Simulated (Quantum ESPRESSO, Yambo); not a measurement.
InP (F-43m), treated twice.

```cif
data_structure
_symmetry_space_group_name_H-M 'P 1'
_symmetry_Int_Tables_number 1
_cell_length_a 4.1498
_cell_length_b 4.1498
_cell_length_c 4.1498
_cell_angle_alpha 60.000
_cell_angle_beta 60.000
_cell_angle_gamma 60.000
_cell_volume 50.53
loop_
_atom_site_label
_atom_site_type_symbol
_atom_site_fract_x
_atom_site_fract_y
_atom_site_fract_z
_atom_site_occupancy
In1 In 0.00000 0.00000 0.00000 1
P2 P 0.25000 0.25000 0.25000 1
```

The cell and positions come from the Crystallography Open Database and are kept as given unless a step says otherwise.

The first (Yambo, G0W0 on PBE, norm-conserving files, 4×4×4 mesh, 256 bands, screening to 231.3 eV, Godby-Needs plasmon pole) moved the gap on the mesh from 0.69 eV to 1.38 eV.

Q: What gap does the second give (Yambo, one-shot COHSEX on PBE, norm-conserving files, 4×4×4 mesh, 256 bands, screening to 231.3 eV, static)?

1.72 eV, that is +0.33 eV from the first. The static limit lacks the factor Z and usually overshoots.

In the one-shot COHSEX run levels were corrected at 1 k point alone, so a gap called «on the mesh» is the least over those, and an edge elsewhere would be missed.

The 4×4×4 mesh is coarse for this cell, which bears on the long-range parts of exchange and screening.

Wall times in the study that this comes from, which may hold more runs than are used here (PBE, InP, 2 atoms, cutoff 80 Ry), all on 4 MPI ranks of Intel Xeon Platinum 8559C (Emerald Rapids), shared host:

| program | run | k-mesh | bands | wall time |
| --- | --- | --- | --- | --- |
| Quantum ESPRESSO's pw.x | SCF | 6×6×6 | – | 4.9 s |
| Quantum ESPRESSO's pw.x | states at fixed density | 4×4×4 | 609 | 65 s |

Each time is that of one step. Some steps read the files of earlier runs, which need not all be listed here.

[Paths, hosts, dates, memory and timing lines, banners, echoed tables and standing remarks are left out of the program output.]

[Logs are printed without paths, hosts, clocks, repeated set-up lines and the standing remarks that a program may print on its own settings, such as how far it seeks lower states.]

[Runs of the session that timed out or met a known fault of the program may be left out.]

[Hosts, paths, dates, database ids (printed as entryN), source tags and the programs' standing remarks are cut or masked in the printed files.]

[This study's Quantum ESPRESSO runs used version 7.5.]
